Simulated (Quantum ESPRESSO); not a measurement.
# SiC (Moissanite): converging a phonon run, part 3 of 9

Aim: how the phonons of SiC (Moissanite) move with one setting, and at what cost.

Quantum ESPRESSO 7.5; DFT LDA, scalar-relativistic, plane waves, PseudoDojo norm-conserving pseudopotentials.

So far, highest mode moved by the LO-TO term (cm⁻¹): step 7 (modes along a direction of q (1 0 0)) 972. The relaxed cell has a = 3.054, c = 5.012 Å (conventional setting).

**8. Modes along a direction of q (0 0 1)**

dynmat.in reads:

```
 &input
    fildyn='g.dyn',
    asr='crystal',
    fileig='dynmat.eig',
    q(1)=0.0,
    q(2)=0.0,
    q(3)=1.0,
 /
```

Started as:

```console
$ dynmat.x -in dynmat.in > dynmat.out
```

Output:

```text
[banners, grids, parts of the stress and lines that vanish by symmetry left out]
[banner, memory and clock lines left out]
Program DYNMAT v.7.5

     Reading Dynamical Matrix from file g.dyn
     ...Force constants read
     ...epsilon and Z* read
     Acoustic Sum Rule: || Z*(ASR) - Z*(orig)|| =    1.684641E-02
     Acoustic Sum Rule: ||dyn(ASR) - dyn(orig)||=    3.256025E-06

     Polarizability (A^3 units)
     multiply by 0.333695 for Clausius-Mossotti correction
        18.973344    0.000000    0.000000
         0.000000   18.973344   -0.000000
         0.000000    0.000000   19.952344

     IR activities are in (D/A)^2/amu units

# mode   [cm-1]    [THz]      IR
    1      0.00    0.0000    0.0000
    2      0.00    0.0000    0.0000
[...]
11    843.17   25.2777    0.0000
   12    963.91   28.8972   45.5830

[end of the log left out, with the tail of the file of modes that dynmat.x writes under the same name]
```

Wall time 0.45 s (1 thread of Arm Neoverse V2, shared host).

Numbers from this step:

```
highest mode moved by the LO-TO term : 963.9 cm⁻¹
```

Zone-centre frequencies as printed; negative means imaginary. Modes:

| mode | frequency (cm⁻¹) |
| --- | --- |
| 1 | 0 |
| 2 | 0 |
| 3 | 0 |
| 4 | 259 |
| 5 | 259 |
| 6 | 599 |
| 7 | 768.4 |
| 8 | 768.4 |
| 9 | 801.6 |
| 10 | 801.6 |
| 11 | 843.2 |
| 12 | 963.9 |

The field moves one mode, from 772 to 964 cm⁻¹; the others stay.

**9. Modes along a direction of q (1 1 1)**

dynmat.in reads:

```
 &input
    fildyn='g.dyn',
    asr='crystal',
    fileig='dynmat.eig',
    q(1)=1.0,
    q(2)=1.0,
    q(3)=1.0,
 /
```

Started as:

```console
$ dynmat.x -in dynmat.in > dynmat.out
```

Output:

```text
[banners, grids, parts of the stress and lines that vanish by symmetry left out]
[banner, memory and clock lines left out]
Program DYNMAT v.7.5

     Reading Dynamical Matrix from file g.dyn
     ...Force constants read
     ...epsilon and Z* read
     Acoustic Sum Rule: || Z*(ASR) - Z*(orig)|| =    1.684641E-02
     Acoustic Sum Rule: ||dyn(ASR) - dyn(orig)||=    3.256025E-06

     Polarizability (A^3 units)
     multiply by 0.333695 for Clausius-Mossotti correction
        18.973344    0.000000    0.000000
         0.000000   18.973344   -0.000000
         0.000000    0.000000   19.952344

     IR activities are in (D/A)^2/amu units

# mode   [cm-1]    [THz]      IR
    1     -0.00   -0.0000    0.0000
    2      0.00    0.0000    0.0000
[...]
11    843.17   25.2777    0.0000
   12    969.74   29.0720   41.4075

[end of the log left out, with the tail of the file of modes that dynmat.x writes under the same name]
```

Run time: 0.45 s. Hardware: 1 thread.

This step gave:

| Item | Value |
| --- | --- |
| highest mode moved by the LO-TO term | 969.7 cm⁻¹ |

Zone-centre frequencies as printed; negative means imaginary. Modes:

| mode | frequency (cm⁻¹) |
| --- | --- |
| 1 | 0 |
| 2 | 0 |
| 3 | 0 |
| 4 | 259 |
| 5 | 259 |
| 6 | 599 |
| 7 | 768.4 |
| 8 | 768.4 |
| 9 | 781.6 |
| 10 | 801.6 |
| 11 | 843.2 |
| 12 | 969.7 |

The field moves 2 modes; the highest of them now lies at 970 cm⁻¹, where the highest that moved away lay at 802.

**10. Self-consistent run for the response, cutoff 29 Ry**

Energy, stress and frequencies converge at unlike rates, so the cutoff is scanned on the frequencies themselves.

scf.in reads:

```
 &control
    calculation='scf',
    prefix='x',
    outdir='./tmp',
    pseudo_dir='./pseudo',
    tprnfor=.true.,
    tstress=.true.,
 /
 &system
    ibrav=0,
    nat=4,
    ntyp=2,
    ecutwfc=29.0,
    occupations='fixed',
    nbnd=10,
 /
 &electrons
    conv_thr=1.0d-12,
    mixing_beta=0.7,
    electron_maxstep=100,
 /
ATOMIC_SPECIES
 Si     28.0850  Si.upf
 C      12.0110  C.upf
CELL_PARAMETERS angstrom
     3.054049947    0.000000000    0.000000000
    -1.527024974    2.644884839    0.000000000
     0.000000000    0.000000000    5.012241886
ATOMIC_POSITIONS crystal
 Si     0.333333333   0.666666667   0.004596583
 Si     0.666666667   0.333333333   0.504596583
 C      0.333333333   0.666666667   0.380403417
 C      0.666666667   0.333333333   0.880403417
K_POINTS automatic
 9 9 6 0 0 0
```

Started as:

```console
$ OMP_NUM_THREADS=1 mpirun -n 4 pw.x -nk 4 -in scf.in > scf.out
```

Output:

```text
[banners, grids, parts of the stress and lines that vanish by symmetry left out]
[banner, memory and clock lines left out]
Program PWSCF v.7.5

[...]
kinetic-energy cutoff     =      29.0000  Ry
     charge density cutoff     =     116.0000  Ry
     scf convergence threshold =      1.0E-12
[...]
Exchange-correlation= SLA  PW   NOGX NOGC
                           (   1   4   0   0   0   0   0)
[...]
12 Sym. Ops. (no inversion) found ( 6 have fractional translation)
[...]
number of k points=    48
[...]
End of self-consistent calculation
[...]
highest occupied, lowest unoccupied level (ev):     9.9168   11.8905
!    total energy              =     -40.97676994 Ry
[...]
convergence has been achieved in  14 iterations
[...]
atom    1 type  1   force =     0.00000000    0.00000000    0.00034021
     atom    2 type  1   force =     0.00000000    0.00000000    0.00034021
     atom    3 type  2   force =     0.00000000   -0.00000000   -0.00034021
     atom    4 type  2   force =     0.00000000    0.00000000   -0.00034021
     Total force =     0.000680     Total SCF correction =     0.000000
[...]
total   stress  (Ry/bohr**3)                   (kbar)     P=     -253.83
[...]
XML data file, charge density, pseudopotentials, collected wavefunctions
```

Elapsed: 1.9 s, on 4 MPI ranks.

**11. Linear response at Γ, cutoff 29 Ry**

It starts from a fresh copy of the ground state of step 10.

ph.in reads:

```
phonons
 &inputph
    prefix='x',
    outdir='./tmp',
    fildyn='s.dyn',
    tr2_ph=1.0d-18,
    epsil=.true.,
 /
0.000000000000 0.000000000000 0.000000000000
```

Started as:

```console
$ OMP_NUM_THREADS=1 mpirun -n 4 ph.x -nk 4 -in ph.in > ph.out
```

Output:

```text
[banners, grids, parts of the stress and lines that vanish by symmetry left out]
[banner, memory and clock lines left out]
Program PHONON v.7.5

[...]
Exchange-correlation= PW
                           (   1   4   0   0   0   0   0)
[...]
kinetic-energy cut-off    =      29.0000  Ry
     charge density cut-off    =     116.0000  Ry
     convergence threshold     =      1.0E-18
[...]
Exchange-correlation= PW
                           (   1   4   0   0   0   0   0)
[...]
q = (   0.0000000   0.0000000   0.0000000 )
     13 Sym.Ops. (with q -> -q+G )
     G cutoff =   97.8697  (   5721 G-vectors)     FFT grid: ( 20, 20, 36)
     number of k points=    48
[...]
Mode symmetry, C_6v (6mm)  point group:
[...]
Dielectric constant
[...]
End of electric fields calculation
          Dielectric constant in cartesian axis
          (       7.149677560       0.000000001       0.000000000 )
[...]
freq (    2) =       0.017557 [THz] =       0.585654 [cm-1]
     freq (    3) =       0.017557 [THz] =       0.585654 [cm-1]
     freq (    4) =       7.393042 [THz] =     246.605329 [cm-1]
     freq (    5) =       7.393042 [THz] =     246.605329 [cm-1]
     freq (    6) =      18.035500 [THz] =     601.599532 [cm-1]
     freq (    7) =      23.316859 [THz] =     777.766707 [cm-1]
     freq (    8) =      23.316859 [THz] =     777.766708 [cm-1]
     freq (    9) =      23.504618 [THz] =     784.029652 [cm-1]
     freq (   10) =      24.380326 [THz] =     813.240126 [cm-1]
     freq (   11) =      24.380326 [THz] =     813.240126 [cm-1]
     freq (   12) =      24.624655 [THz] =     821.390079 [cm-1]
[...]
Mode symmetry, C_6v (6mm)  point group:
     freq (   1-   1) =         -1.3  [cm-1]   --> A_1             I+R
     freq (   2-   3) =          0.6  [cm-1]   --> E_1             I+R
     freq (   4-   5) =        246.6  [cm-1]   --> E_2             R
     freq (   6-   6) =        601.6  [cm-1]   --> B_1
     freq (   7-   8) =        777.8  [cm-1]   --> E_2             R
     freq (   9-   9) =        784.0  [cm-1]   --> A_1             I+R
     freq (  10-  11) =        813.2  [cm-1]   --> E_1             I+R
     freq (  12-  12) =        821.4  [cm-1]   --> B_1
```

The job ended after 23 s (4 MPI ranks; 91 s of CPU time).

**12. Self-consistent run for the response, cutoff 41 Ry**

scf.in: that of step 10 with these lines changed.

```diff
@@ -12,3 +12,3 @@
     ntyp=2,
-    ecutwfc=29.0,
+    ecutwfc=41.0,
     occupations='fixed',
```

Started as:

```console
$ OMP_NUM_THREADS=1 mpirun -n 4 pw.x -nk 4 -in scf.in > scf.out
```

Output:

```text
[banners, grids, parts of the stress and lines that vanish by symmetry left out]
[banner, memory and clock lines left out]
Program PWSCF v.7.5

[...]
kinetic-energy cutoff     =      41.0000  Ry
     charge density cutoff     =     164.0000  Ry
     scf convergence threshold =      1.0E-12
[...]
Exchange-correlation= SLA  PW   NOGX NOGC
                           (   1   4   0   0   0   0   0)
[...]
12 Sym. Ops. (no inversion) found ( 6 have fractional translation)
[...]
number of k points=    48
[...]
End of self-consistent calculation
[...]
highest occupied, lowest unoccupied level (ev):     9.7447   11.8360
!    total energy              =     -41.18492494 Ry
[...]
convergence has been achieved in  15 iterations
[...]
atom    1 type  1   force =     0.00000000   -0.00000000    0.00012578
     atom    2 type  1   force =     0.00000000    0.00000000    0.00012578
     atom    3 type  2   force =    -0.00000000   -0.00000000   -0.00012578
     atom    4 type  2   force =    -0.00000000   -0.00000000   -0.00012578
     Total force =     0.000252     Total SCF correction =     0.000000
[...]
total   stress  (Ry/bohr**3)                   (kbar)     P=     -121.87
[...]
XML data file, charge density, pseudopotentials, collected wavefunctions
```

It took 3.6 s on 4 MPI ranks.

**13. Linear response at Γ, cutoff 41 Ry**

It starts from a fresh copy of the ground state of step 12.

ph.in is that of step 11.

Started as:

```console
$ OMP_NUM_THREADS=1 mpirun -n 4 ph.x -nk 4 -in ph.in > ph.out
```

Output:

```text
[banners, grids, parts of the stress and lines that vanish by symmetry left out]
[banner, memory and clock lines left out]
Program PHONON v.7.5

[...]
Exchange-correlation= PW
                           (   1   4   0   0   0   0   0)
[...]
kinetic-energy cut-off    =      41.0000  Ry
     charge density cut-off    =     164.0000  Ry
     convergence threshold     =      1.0E-18
[...]
Exchange-correlation= PW
                           (   1   4   0   0   0   0   0)
[...]
q = (   0.0000000   0.0000000   0.0000000 )
     13 Sym.Ops. (with q -> -q+G )
     G cutoff =  138.3675  (   9717 G-vectors)     FFT grid: ( 24, 24, 40)
     number of k points=    48
[...]
Mode symmetry, C_6v (6mm)  point group:
[...]
Dielectric constant
[...]
End of electric fields calculation
          Dielectric constant in cartesian axis
          (       6.972174195       0.000000001       0.000000000 )
[...]
freq (    2) =       0.012469 [THz] =       0.415906 [cm-1]
     freq (    3) =       0.012610 [THz] =       0.420623 [cm-1]
     freq (    4) =       7.656058 [THz] =     255.378607 [cm-1]
     freq (    5) =       7.656058 [THz] =     255.378607 [cm-1]
     freq (    6) =      17.984298 [THz] =     599.891616 [cm-1]
     freq (    7) =      23.125790 [THz] =     771.393309 [cm-1]
     freq (    8) =      23.125790 [THz] =     771.393309 [cm-1]
     freq (    9) =      23.253060 [THz] =     775.638592 [cm-1]
     freq (   10) =      24.152496 [THz] =     805.640550 [cm-1]
     freq (   11) =      24.152496 [THz] =     805.640550 [cm-1]
     freq (   12) =      25.072055 [THz] =     836.313741 [cm-1]
[...]
Mode symmetry, C_6v (6mm)  point group:
     freq (   1-   1) =          0.4  [cm-1]   --> A_1             I+R
     freq (   2-   3) =          0.4  [cm-1]   --> E_1             I+R
     freq (   4-   5) =        255.4  [cm-1]   --> E_2             R
     freq (   6-   6) =        599.9  [cm-1]   --> B_1
     freq (   7-   8) =        771.4  [cm-1]   --> E_2             R
     freq (   9-   9) =        775.6  [cm-1]   --> A_1             I+R
     freq (  10-  11) =        805.6  [cm-1]   --> E_1             I+R
     freq (  12-  12) =        836.3  [cm-1]   --> B_1
```

Wall time 55 s (4 MPI ranks); 3.7 min of CPU time.

**14. Ground state, cutoff 53 Ry**

scf.in: that of step 12 with these lines changed.

```diff
@@ -12,3 +12,3 @@
     ntyp=2,
-    ecutwfc=41.0,
+    ecutwfc=53.0,
     occupations='fixed',
```

Started as:

```console
$ OMP_NUM_THREADS=1 mpirun -n 4 pw.x -nk 4 -in scf.in > scf.out
```

Output:

```text
[banners, grids, parts of the stress and lines that vanish by symmetry left out]
[banner, memory and clock lines left out]
Program PWSCF v.7.5

[...]
kinetic-energy cutoff     =      53.0000  Ry
     charge density cutoff     =     212.0000  Ry
     scf convergence threshold =      1.0E-12
[...]
Exchange-correlation= SLA  PW   NOGX NOGC
                           (   1   4   0   0   0   0   0)
[...]
12 Sym. Ops. (no inversion) found ( 6 have fractional translation)
[...]
number of k points=    48
[...]
End of self-consistent calculation
[...]
highest occupied, lowest unoccupied level (ev):     9.6836   11.8209
!    total energy              =     -41.24796241 Ry
[...]
convergence has been achieved in  13 iterations
[...]
atom    1 type  1   force =     0.00000000   -0.00000000    0.00000958
     atom    2 type  1   force =     0.00000000    0.00000000    0.00000958
     atom    3 type  2   force =    -0.00000000    0.00000000   -0.00000958
     atom    4 type  2   force =    -0.00000000    0.00000000   -0.00000958
     Total force =     0.000019     Total SCF correction =     0.000000
[...]
total   stress  (Ry/bohr**3)                   (kbar)     P=      -45.04
[...]
XML data file, charge density, pseudopotentials, collected wavefunctions
```

Wall time 6 s (4 MPI ranks).

**15. Zone-centre response, cutoff 53 Ry**

It starts from a fresh copy of the ground state of step 14.

ph.in is that of step 13.

Started as:

```console
$ OMP_NUM_THREADS=1 mpirun -n 4 ph.x -nk 4 -in ph.in > ph.out
```

Output:

```text
[banners, grids, parts of the stress and lines that vanish by symmetry left out]
[banner, memory and clock lines left out]
Program PHONON v.7.5

[...]
Exchange-correlation= PW
                           (   1   4   0   0   0   0   0)
[...]
kinetic-energy cut-off    =      53.0000  Ry
     charge density cut-off    =     212.0000  Ry
     convergence threshold     =      1.0E-18
[...]
Exchange-correlation= PW
                           (   1   4   0   0   0   0   0)
[...]
q = (   0.0000000   0.0000000   0.0000000 )
     13 Sym.Ops. (with q -> -q+G )
     G cutoff =  178.8653  (  14317 G-vectors)     FFT grid: ( 27, 27, 48)
     number of k points=    48
[...]
Mode symmetry, C_6v (6mm)  point group:
[...]
Dielectric constant
[...]
End of electric fields calculation
          Dielectric constant in cartesian axis
          (       6.908153444       0.000000001       0.000000000 )
[...]
freq (    2) =      -0.025329 [THz] =      -0.844872 [cm-1]
     freq (    3) =      -0.025329 [THz] =      -0.844872 [cm-1]
     freq (    4) =       7.786086 [THz] =     259.715889 [cm-1]
     freq (    5) =       7.786086 [THz] =     259.715889 [cm-1]
     freq (    6) =      17.957858 [THz] =     599.009666 [cm-1]
     freq (    7) =      23.081514 [THz] =     769.916436 [cm-1]
     freq (    8) =      23.081514 [THz] =     769.916436 [cm-1]
     freq (    9) =      23.142636 [THz] =     771.955252 [cm-1]
     freq (   10) =      24.042193 [THz] =     801.961234 [cm-1]
     freq (   11) =      24.042193 [THz] =     801.961235 [cm-1]
     freq (   12) =      25.422548 [THz] =     848.004915 [cm-1]
[...]
Mode symmetry, C_6v (6mm)  point group:
     freq (   1-   1) =         -0.9  [cm-1]   --> A_1             I+R
     freq (   2-   3) =         -0.8  [cm-1]   --> E_1             I+R
     freq (   4-   5) =        259.7  [cm-1]   --> E_2             R
     freq (   6-   6) =        599.0  [cm-1]   --> B_1
     freq (   7-   8) =        769.9  [cm-1]   --> E_2             R
     freq (   9-   9) =        772.0  [cm-1]   --> A_1             I+R
     freq (  10-  11) =        802.0  [cm-1]   --> E_1             I+R
     freq (  12-  12) =        848.0  [cm-1]   --> B_1
```

It took 98 s on 4 MPI ranks.

**16. Self-consistent run for the response, cutoff 66 Ry**

scf.in: that of step 14 with these lines changed.

```diff
@@ -12,3 +12,3 @@
     ntyp=2,
-    ecutwfc=53.0,
+    ecutwfc=66.0,
     occupations='fixed',
```

Started as:

```console
$ OMP_NUM_THREADS=1 mpirun -n 4 pw.x -nk 4 -in scf.in > scf.out
```

Output:

```text
[banners, grids, parts of the stress and lines that vanish by symmetry left out]
[banner, memory and clock lines left out]
Program PWSCF v.7.5

[...]
kinetic-energy cutoff     =      66.0000  Ry
     charge density cutoff     =     264.0000  Ry
     scf convergence threshold =      1.0E-12
[...]
Exchange-correlation= SLA  PW   NOGX NOGC
                           (   1   4   0   0   0   0   0)
[...]
12 Sym. Ops. (no inversion) found ( 6 have fractional translation)
[...]
number of k points=    48
[...]
End of self-consistent calculation
[...]
highest occupied, lowest unoccupied level (ev):     9.6771   11.8169
!    total energy              =     -41.26418353 Ry
[...]
convergence has been achieved in  13 iterations
[...]
atom    1 type  1   force =     0.00000000    0.00000000   -0.00001030
     atom    2 type  1   force =     0.00000000   -0.00000000   -0.00001030
     atom    3 type  2   force =     0.00000000    0.00000000    0.00001030
     atom    4 type  2   force =     0.00000000    0.00000000    0.00001030
     Total force =     0.000021     Total SCF correction =     0.000000
[...]
total   stress  (Ry/bohr**3)                   (kbar)     P=      -10.60
[...]
XML data file, charge density, pseudopotentials, collected wavefunctions
```

The job ended after 6.5 s (4 MPI ranks).

**17. Linear response at Γ, cutoff 66 Ry**

It starts from a fresh copy of the ground state of step 16.

ph.in is that of step 15.

Started as:

```console
$ OMP_NUM_THREADS=1 mpirun -n 4 ph.x -nk 4 -in ph.in > ph.out
```

Output:

```text
[banners, grids, parts of the stress and lines that vanish by symmetry left out]
[banner, memory and clock lines left out]
Program PHONON v.7.5

[...]
Exchange-correlation= PW
                           (   1   4   0   0   0   0   0)
[...]
kinetic-energy cut-off    =      66.0000  Ry
     charge density cut-off    =     264.0000  Ry
     convergence threshold     =      1.0E-18
[...]
Exchange-correlation= PW
                           (   1   4   0   0   0   0   0)
[...]
q = (   0.0000000   0.0000000   0.0000000 )
     13 Sym.Ops. (with q -> -q+G )
     G cutoff =  222.7379  (  19819 G-vectors)     FFT grid: ( 30, 30, 50)
     number of k points=    48
[...]
Mode symmetry, C_6v (6mm)  point group:
[...]
Dielectric constant
[...]
End of electric fields calculation
          Dielectric constant in cartesian axis
          (       6.891489577       0.000000001       0.000000000 )
[...]
freq (    2) =       0.018699 [THz] =       0.623733 [cm-1]
     freq (    3) =       0.018699 [THz] =       0.623733 [cm-1]
     freq (    4) =       7.770176 [THz] =     259.185173 [cm-1]
     freq (    5) =       7.770176 [THz] =     259.185173 [cm-1]
     freq (    6) =      17.956218 [THz] =     598.954955 [cm-1]
     freq (    7) =      23.038635 [THz] =     768.486131 [cm-1]
     freq (    8) =      23.038635 [THz] =     768.486132 [cm-1]
     freq (    9) =      23.126245 [THz] =     771.408498 [cm-1]
     freq (   10) =      24.026616 [THz] =     801.441645 [cm-1]
     freq (   11) =      24.026616 [THz] =     801.441645 [cm-1]
     freq (   12) =      25.313881 [THz] =     844.380165 [cm-1]
[...]
Mode symmetry, C_6v (6mm)  point group:
     freq (   1-   1) =          0.6  [cm-1]   --> A_1             I+R
     freq (   2-   3) =          0.6  [cm-1]   --> E_1             I+R
     freq (   4-   5) =        259.2  [cm-1]   --> E_2             R
     freq (   6-   6) =        599.0  [cm-1]   --> B_1
     freq (   7-   8) =        768.5  [cm-1]   --> E_2             R
     freq (   9-   9) =        771.4  [cm-1]   --> A_1             I+R
     freq (  10-  11) =        801.4  [cm-1]   --> E_1             I+R
     freq (  12-  12) =        844.4  [cm-1]   --> B_1
```

Elapsed: 1.9 min, on 4 MPI ranks; 7.7 min of CPU time.

The highest optical mode without the LO-TO term lies at 844.4 cm⁻¹, -3.6 from the run before, and the lowest at 259.2 cm⁻¹.

[end of part 3 of 9]

[Host names and launcher messages were left out of these logs when they were recorded.]

[Logs are printed without paths, hosts, clocks, repeated set-up lines and the standing remarks that a program may print on its own settings, such as how far it seeks lower states.]

[Hosts, paths, dates, database ids (printed as entryN), source tags and the programs' standing remarks are cut or masked in the printed files.]
